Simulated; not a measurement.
**Magnetic state of LiCuO2 from several starts**

Aim: find out whether LiCuO2 carries moments, and which collinear order costs least.

Calculated with an electronic-structure code; PBEsol with U = 6 eV on Cu d; plane-wave spin-polarised DFT, collinear, default PAW files, self-consistent single point.

Most raw output is cut from this account.

## (1) Starting point

Symmetry: P3m1, No. 156, trigonal system. Conventional cell: a = 2.968 Å, b = 2.968 Å, c = 5.090 Å, α = 90.00°, β = 90.00°, γ = 120.00°. Li has 4 O at 1.89 to 2.00 Å nearest. Nearest to Cu lie 6 O at 1.99 to 2.07 Å. Nearest to O lie 3 Li at 2.00 Å and 3 Cu at 2.07 Å. O has 1 Li at 1.89 Å and 3 Cu at 1.99 Å nearest. Farther neighbours and most contacts between anions are not listed.

As a file:

```cif
data_structure
_symmetry_space_group_name_H-M 'P 1'
_symmetry_Int_Tables_number 1
_cell_length_a 2.9685
_cell_length_b 2.9685
_cell_length_c 5.0904
_cell_angle_alpha 90.000
_cell_angle_beta 90.000
_cell_angle_gamma 120.000
_cell_volume 38.85
loop_
_atom_site_label
_atom_site_type_symbol
_atom_site_fract_x
_atom_site_fract_y
_atom_site_fract_z
_atom_site_occupancy
Li1 Li 0.00000 0.00000 0.59647 1
Cu2 Cu 0.33333 0.66667 0.02746 1
O3 O 0.66667 0.33333 0.79976 1
O4 O 0.00000 0.00000 0.22531 1
```

## (2) Start 1: ferro +

A self-consistent run from these starting moments shows which magnetic state they lead to.

All moments start parallel, the simplest order.

The input, input.yaml:

```yaml
crystal:
  lattice:
    - [2.9684615651, 0.0, 0.0]
    - [-1.4842307826, 2.5707631255, 0.0]
    - [0.0, 0.0, 5.09045]
  atoms:
    - { symbol: Li, position: [0.0, 0.0, 0.596475] }
    - { symbol: Cu, position: [0.33333333, 0.66666667, 0.027457], spin: 1.0 }
    - { symbol: O, position: [0.66666667, 0.33333333, 0.799763] }
    - { symbol: O, position: [0.0, 0.0, 0.225305] }
magnetization:
  spin_polarized: true
kpoints:
  mp_grid: { grid: [10, 10, 6] }
hamiltonian:
  xc: pbesol
  hubbard: { sites: [{ species: Cu, l: d, u_eff: 6.0 }] }
scf:
  occupations: { method: fermi_dirac, width: 0.1 }
checkpoint:
  write: ground.run
  compress: false
  write_wavefunctions: false
  write_every: 100000
output:
  write_density: true
  write_potential: true
  elf: true
  volumetric_format: npy
```

Command:

```
$ dft run input.yaml --threads 2 --pin off --max-ram 5120MiB --backend cpu --events-out ev --progress --plain --runs-dir out
```

It took 18 s on 2 threads of Arm Neoverse V1, shared host; peak memory 0.45 GiB.

Site moment by atom:

```
atom  site moment (μB)
 Li1             0.011
 Cu2             0.828
  O3             0.441
  O4             0.586
```

The run ends ferromagnetic, with moments up to 0.828 μB.

Spin density in the ac plane at fractional y = 0.000, with atoms of Li and O within 0.2 Å of it.

Ten even steps from '0' (0.0 e/Å³) to '9' (1.1 e/Å³):
```
000000000000000
000000000000000
000000000000000
000000000000000
000000000000000
000000000000000
000000000000000
000000000000000
000000000000000
000000000000000
000000000000000
000000000000000
000000000000000
000000000000000
000000000000000
000000000000000
110000000000001
221000000000012
554100000000145
885200000000258
985200000000258
653100000000135
221000000000012
000000000000000
000000000000000
000000000000000
```
Columns run along a (3.0 Å), rows up along c (5.1 Å). Atoms in or near the plane, at fractional coordinates: Li at (0.00, 0.60), O at (0.00, 0.23).

Valence density in the ac plane at fractional y = 0.000, with atoms of Li and O within 0.2 Å of it. It is the smooth field of the valence electrons, not physical close to the nuclei.

Ten even steps from '0' (0.0 e/Å³) to '9' (8.8 e/Å³):
```
000000000000000
000000000000000
000000000000000
000000000000000
000000000000000
000000000000000
000000000000000
100000000000000
531000000000013
972000000000027
972000000000027
531000000000013
100000000000000
000000000000000
000000000000000
000000000000000
211000000000011
442100000000124
764100000000146
874200000000247
764100000000146
542100000000124
221000000000012
000000000000000
000000000000000
000000000000000
```
Columns run along a (3.0 Å), rows up along c (5.1 Å). Atoms in or near the plane, at fractional coordinates: Li at (0.00, 0.60), O at (0.00, 0.23).

ELF in the ac plane at fractional y = 0.000, with atoms of Li and O within 0.2 Å of it. It is the smooth field of the valence electrons, not physical close to the nuclei.

Ten even steps from '0' (0.0) to '9' (1.0):
```
000001111110000
000011111111000
000112233321100
000123455432100
000134666643100
000135666653100
000024666642000
530013566531003
994002455420049
998100233200189
998100111100189
995000000000059
320000000000002
000000000000000
444321000012344
887642000024678
888763100136788
888864100146888
567874100147876
247874100147874
357863100136875
678752111125787
777631111113677
776311111111367
443111111111134
111101111110111
```
Columns run along a (3.0 Å), rows up along c (5.1 Å). Atoms in or near the plane, at fractional coordinates: Li at (0.00, 0.60), O at (0.00, 0.23).

## (3) Run 2 (antiferro q=(0,1/2,0) +−)

Wavevectors q are in fractions of the reciprocal vectors of the first cell as typed.

Opposed moments come next; the k mesh has the same density, so that energies compare.

To compare like with like, the orbital state of the lowest run so far is carried over.

The cell is doubled to 8 atoms to hold this order.

The input, input.yaml:

```yaml
crystal:
  lattice:
    - [2.9684615651, 0.0, 0.0]
    - [-2.9684615652, 5.141526251, 0.0]
    - [0.0, 0.0, 5.09045]
  atoms:
    - { symbol: Li, position: [0.0, 0.0, 0.596475] }
    - { symbol: Li, position: [0.0, 0.5, 0.596475] }
    - { symbol: Cu, position: [0.33333333, 0.333333335, 0.027457], spin: 1.0 }
    - { symbol: Cu, position: [0.33333333, 0.833333335, 0.027457], spin: -1.0 }
    - { symbol: O, position: [0.66666667, 0.166666665, 0.799763] }
    - { symbol: O, position: [0.66666667, 0.666666665, 0.799763] }
    - { symbol: O, position: [0.0, 0.0, 0.225305] }
    - { symbol: O, position: [0.0, 0.5, 0.225305] }
magnetization:
  spin_polarized: true
kpoints:
  mp_grid: { grid: [10, 5, 6] }
hamiltonian:
  xc: pbesol
  hubbard:
    occupation_matrices:
      a1_more:
        matrix:
          - [0.998, 0.0, 0.0, 0.0, 0.0]
          - [0.0, 0.9958, 0.0, 0.0, 0.0016]
          - [0.0, 0.0, 0.9958, 0.0016, 0.0]
          - [0.0, 0.0, 0.0016, 0.9969, 0.0]
          - [0.0, 0.0016, 0.0, 0.0, 0.9969]
      a1_less:
        matrix:
          - [0.995, 0.0, 0.0, 0.0, 0.0]
          - [0.0, 0.7656, 0.0, 0.0, 0.1767]
          - [0.0, 0.0, 0.7656, 0.1767, 0.0]
          - [0.0, 0.0, 0.1767, 0.8598, 0.0]
          - [0.0, 0.1767, 0.0, 0.0, 0.8598]
    sites:
      - { site: 2, l: d, u_eff: 6.0, starting_ns: [{ spin: up, occupation_matrix: a1_more }, { spin: down, occupation_matrix: a1_less }] }
      - { site: 3, l: d, u_eff: 6.0, starting_ns: [{ spin: up, occupation_matrix: a1_less }, { spin: down, occupation_matrix: a1_more }] }
scf:
  occupations: { method: fermi_dirac, width: 0.1 }
  lower_state_search: "off"
checkpoint:
  write: ground.run
  compress: false
  write_wavefunctions: false
  write_every: 100000
```

The job ended after 33 s (2 threads; peak memory 0.69 GiB; 66 s of CPU time).

Site moment by atom:

```csv
atom,site moment (μB)
Li1,0.008
Li2,-0.008
Cu3,0.823
Cu4,-0.823
O5,0.140
O6,-0.140
O7,-0.199
O8,0.199
```

The run ends antiferromagnetic, with moments up to 0.823 μB, 24.1 meV an atom above the first run in free energy.

## (4) Run 3 (antiferro q=(0,1/2,1/2) +−)

The shells start from the occupation matrices of the lowest run so far, in the hope that the orders share one orbital state.

The cell is doubled to 8 atoms to hold this order.

This run holds the same structure in another cell (c 5.090 → 5.893 Å, α 90.0 → 59.8°, β 90.0 → 104.6°).

input.yaml, the sections that differ from step 3:

```yaml
crystal:
  lattice:
    - [2.9684615651, 0.0, 0.0]
    - [-2.9684615652, 5.141526251, 0.0]
    - [-1.4842307826, 2.5707631255, 5.09045]
  atoms:
    - { symbol: Li, position: [0.0, 0.7017625, 0.596475] }
    - { symbol: Li, position: [0.0, 0.2017625, 0.596475] }
    - { symbol: Cu, position: [0.33333333, 0.319604835, 0.027457], spin: 1.0 }
    - { symbol: Cu, position: [0.33333333, 0.819604835, 0.027457], spin: -1.0 }
    - { symbol: O, position: [0.66666667, 0.766785165, 0.799763] }
    - { symbol: O, position: [0.66666667, 0.266785165, 0.799763] }
    - { symbol: O, position: [0.0, 0.8873475, 0.225305] }
    - { symbol: O, position: [0.0, 0.3873475, 0.225305] }
kpoints:
  mp_grid: { grid: [10, 10, 10] }
# magnetization, hamiltonian, scf, checkpoint: as in step 3
```

The job ended after 92 s (2 threads; peak memory 1.4 GiB).

Site moment by atom:

```csv
atom,site moment (μB)
Li1,-0.010
Li2,0.010
Cu3,0.824
Cu4,-0.824
O5,-0.151
O6,0.151
O7,-0.201
O8,0.201
```

The run ends antiferromagnetic, with moments up to 0.824 μB, 24.7 meV an atom above the first run in free energy.

## (5) Order 4, typed as antiferro q=(0,0,1/2) +−

The shells start from the occupation matrices of the lowest run so far, in the hope that the orders share one orbital state.

The cell is doubled to 8 atoms to hold this order.

This run holds the same structure in another cell (b 5.937 → 2.968 Å, c 5.893 → 10.181 Å, α 59.8 → 90.0°, β 104.6 → 90.0°).

input.yaml, the sections that differ from step 4:

```yaml
crystal:
  lattice:
    - [2.9684615651, 0.0, 0.0]
    - [-1.4842307826, 2.5707631255, 0.0]
    - [0.0, 0.0, 10.1809]
  atoms:
    - { symbol: Li, position: [0.0, 0.0, 0.2982375] }
    - { symbol: Li, position: [0.0, 0.0, 0.7982375] }
    - { symbol: Cu, position: [0.33333333, 0.66666667, 0.0137285], spin: 1.0 }
    - { symbol: Cu, position: [0.33333333, 0.66666667, 0.5137285], spin: -1.0 }
    - { symbol: O, position: [0.66666667, 0.33333333, 0.3998815] }
    - { symbol: O, position: [0.66666667, 0.33333333, 0.8998815] }
    - { symbol: O, position: [0.0, 0.0, 0.1126525] }
    - { symbol: O, position: [0.0, 0.0, 0.6126525] }
kpoints:
  mp_grid: { grid: [10, 10, 3] }
# magnetization, hamiltonian, scf, checkpoint: as in step 4
```

It took 14 s on 2 threads; peak memory 0.48 GiB; 27 s of CPU time.

The run ends antiferromagnetic, with moments up to 0.827 μB, 1.10 meV an atom below the first run in free energy.

## (6) Run 5 (ferro +)

An open shell under U can end in several orbital states, so this order is run again from the occupation matrices of the lowest run so far.

The input, input.yaml:

```yaml
crystal:
  lattice:
    - [2.9684615651, 0.0, 0.0]
    - [-1.4842307826, 2.5707631255, 0.0]
    - [0.0, 0.0, 5.09045]
  atoms:
    - { symbol: Li, position: [0.0, 0.0, 0.596475] }
    - { symbol: Cu, position: [0.33333333, 0.66666667, 0.027457], spin: 1.0 }
    - { symbol: O, position: [0.66666667, 0.33333333, 0.799763] }
    - { symbol: O, position: [0.0, 0.0, 0.225305] }
magnetization:
  spin_polarized: true
kpoints:
  mp_grid: { grid: [10, 10, 6] }
hamiltonian:
  xc: pbesol
  hubbard:
    occupation_matrices:
      a1_more:
        matrix:
          - [0.998, 0.0, 0.0, 0.0, 0.0]
          - [0.0, 0.9957, 0.0, 0.0, 0.0017]
          - [0.0, 0.0, 0.9957, 0.0017, 0.0]
          - [0.0, 0.0, 0.0017, 0.9968, 0.0]
          - [0.0, 0.0017, 0.0, 0.0, 0.9968]
      a1_less:
        matrix:
          - [0.995, 0.0, 0.0, 0.0, 0.0]
          - [0.0, 0.7659, 0.0, 0.0, 0.1767]
          - [0.0, 0.0, 0.7659, 0.1767, 0.0]
          - [0.0, 0.0, 0.1767, 0.8596, 0.0]
          - [0.0, 0.1767, 0.0, 0.0, 0.8596]
    sites:
      - { site: 1, l: d, u_eff: 6.0, starting_ns: [{ spin: up, occupation_matrix: a1_more }, { spin: down, occupation_matrix: a1_less }] }
scf:
  occupations: { method: fermi_dirac, width: 0.1 }
  lower_state_search: "off"
checkpoint:
  write: ground.run
  compress: false
  write_wavefunctions: false
  write_every: 100000
```

The job ended after 13 s (2 threads; peak memory 0.45 GiB; 24 s of CPU time).

The run ends ferromagnetic, with moments up to 0.828 μB.

It ends on the same state as the earlier run of this order.

## (7) Start 6: antiferro q=(0,1/2,0) +−

An open shell under U can end in several orbital states, so this order is run again from the occupation matrices of the lowest run so far.

The input, input.yaml:

```yaml
crystal:
  lattice:
    - [2.9684615651, 0.0, 0.0]
    - [-2.9684615652, 5.141526251, 0.0]
    - [0.0, 0.0, 5.09045]
  atoms:
    - { symbol: Li, position: [0.0, 0.0, 0.596475] }
    - { symbol: Li, position: [0.0, 0.5, 0.596475] }
    - { symbol: Cu, position: [0.33333333, 0.333333335, 0.027457], spin: 1.0 }
    - { symbol: Cu, position: [0.33333333, 0.833333335, 0.027457], spin: -1.0 }
    - { symbol: O, position: [0.66666667, 0.166666665, 0.799763] }
    - { symbol: O, position: [0.66666667, 0.666666665, 0.799763] }
    - { symbol: O, position: [0.0, 0.0, 0.225305] }
    - { symbol: O, position: [0.0, 0.5, 0.225305] }
magnetization:
  spin_polarized: true
kpoints:
  mp_grid: { grid: [10, 5, 6] }
hamiltonian:
  xc: pbesol
  hubbard:
    occupation_matrices:
      a1_more:
        matrix:
          - [0.998, 0.0, 0.0, 0.0, 0.0]
          - [0.0, 0.9957, 0.0, 0.0, 0.0017]
          - [0.0, 0.0, 0.9957, 0.0017, 0.0]
          - [0.0, 0.0, 0.0017, 0.9968, 0.0]
          - [0.0, 0.0017, 0.0, 0.0, 0.9968]
      a1_less:
        matrix:
          - [0.995, 0.0, 0.0, 0.0, 0.0]
          - [0.0, 0.7659, 0.0, 0.0, 0.1767]
          - [0.0, 0.0, 0.7659, 0.1767, 0.0]
          - [0.0, 0.0, 0.1767, 0.8596, 0.0]
          - [0.0, 0.1767, 0.0, 0.0, 0.8596]
    sites:
      - { site: 2, l: d, u_eff: 6.0, starting_ns: [{ spin: up, occupation_matrix: a1_more }, { spin: down, occupation_matrix: a1_less }] }
      - { site: 3, l: d, u_eff: 6.0, starting_ns: [{ spin: up, occupation_matrix: a1_less }, { spin: down, occupation_matrix: a1_more }] }
scf:
  occupations: { method: fermi_dirac, width: 0.1 }
  lower_state_search: "off"
checkpoint:
  write: ground.run
  compress: false
  write_wavefunctions: false
  write_every: 100000
```

Wall time 38 s (2 threads); peak memory 0.69 GiB.

The run ends antiferromagnetic, with moments up to 0.823 μB, 24.1 meV an atom above the first run in free energy.

It ends on the same state as the earlier run of this order.

## (8) Start 7: antiferro q=(0,1/2,1/2) +−

An open shell under U can end in several orbital states, so this order is run again from the occupation matrices of the lowest run so far.

input.yaml, the sections that differ from step 7:

```yaml
crystal:
  lattice:
    - [2.9684615651, 0.0, 0.0]
    - [-2.9684615652, 5.141526251, 0.0]
    - [-1.4842307826, 2.5707631255, 5.09045]
  atoms:
    - { symbol: Li, position: [0.0, 0.7017625, 0.596475] }
    - { symbol: Li, position: [0.0, 0.2017625, 0.596475] }
    - { symbol: Cu, position: [0.33333333, 0.319604835, 0.027457], spin: 1.0 }
    - { symbol: Cu, position: [0.33333333, 0.819604835, 0.027457], spin: -1.0 }
    - { symbol: O, position: [0.66666667, 0.766785165, 0.799763] }
    - { symbol: O, position: [0.66666667, 0.266785165, 0.799763] }
    - { symbol: O, position: [0.0, 0.8873475, 0.225305] }
    - { symbol: O, position: [0.0, 0.3873475, 0.225305] }
kpoints:
  mp_grid: { grid: [10, 10, 10] }
# magnetization, hamiltonian, scf, checkpoint: as in step 7
```

Elapsed: 92 s, on 2 threads; peak memory 1.4 GiB; 3 min of CPU time.

The run ends antiferromagnetic, with moments up to 0.824 μB, 24.7 meV an atom above the first run in free energy.

It ends on the same state as the earlier run of this order.

## (9) The states side by side

Lowest of the starts tried; no proof of the ground state. Ranking, by row:

| typed order | final state | order kept | energy over the lowest (meV an atom) | energy (meV a magnetic atom) | largest moment (μB) | net moment (μB a cell) | atoms |
| --- | --- | --- | --- | --- | --- | --- | --- |
| antiferro q=(0,0,1/2) +- | antiferromagnetic | yes | 0 | 0 | 0.827 | 0 | 8 |
| ferro + | ferromagnetic | yes | 1.104 | 4.418 | 0.828 | 1.984 | 4 |
| antiferro q=(0,1/2,0) +- | antiferromagnetic | yes | 25.25 | 101 | 0.823 | 0 | 8 |
| antiferro q=(0,1/2,1/2) +- | antiferromagnetic | yes | 25.81 | 103.3 | 0.824 | 0 | 8 |

## (10) Against a Heisenberg model

Couplings from a run on the lowest state (constrained moments), the nearest shells, then any above a tenth of the largest J:

```csv
pair,distance (Å),mean J (meV),range within the shell (meV)
Cu–Cu,2.97,11.7,0
Cu–Cu,5.09,0.0798,0
Cu–Cu,5.14,0.149,0
Cu–Cu,5.89,-0.0356,0
Cu–Cu,5.94,-2.10,0
Cu–Cu,7.24,-0.140,0.27
Cu–Cu,7.82,0.00189,0
Cu–Cu,7.85,-0.0603,0
```

With E = −Σ J e·e over ordered pairs, summed pair by pair out to 11.79 Å, the orders cost (meV a magnetic atom):

```csv
typed order,self-consistent,from the couplings
"antiferro q=(0,0,1/2) +-",0.0,0.0
ferro +,4.4,4.4
"antiferro q=(0,1/2,0) +-",101.0,93.9
"antiferro q=(0,1/2,1/2) +-",103.3,95.8
```

## (11) Results

```yaml
lowest_state_found: antiferromagnetic (typed antiferro q=(0,0,1/2) +−)
largest_site_moment_in_that_state: 0.827 μB
net_moment_a_cell_in_that_state: 0 μB
next_state: ferromagnetic, 4.42 meV a magnetic atom higher
```

What this shows: Of the runs that finished, the antiferromagnetic state from the start «antiferro q=(0,0,1/2) +−» lies lowest, with moments up to 0.827 μB, 4.4 meV a magnetic atom below the next, a ferromagnetic state. The moments on Cu change by no more than 1 % between the orders, so they keep their size. The couplings rank the orders as the self-consistent runs do; the largest miss is 7.47 meV, on an order at 103 meV. These are free energies at a smearing of 0.1 eV; extrapolated to zero width the step to the next state is 5.31 meV a magnetic atom.

What this leaves open: The k meshes of the cells are not all equivalent, which blurs small differences. Only 4 distinct collinear end states were compared; further patterns, canted and longer-period orders are not in the ranking. The cell is a computed entry of a database, at its computed volume; whether it is the phase that this substance takes at low temperature was not checked, so the results belong to this structure alone. The program's own search for lower states was off in the run that this rests on.

[Logs and program files are shortened in this print: banners, set-up blocks, solver, clock and traceback lines can be left out without a mark of their own.]

[Logs are printed without paths, hosts, clocks, repeated set-up lines and the standing remarks that a program may print on its own settings, such as how far it seeks lower states.]

[Hosts, paths, dates, database ids (printed as entryN), source tags and the programs' standing remarks are cut or masked in the printed files.]

[Where a cell is said to come from a database of computed structures, the database is the Materials Project.]
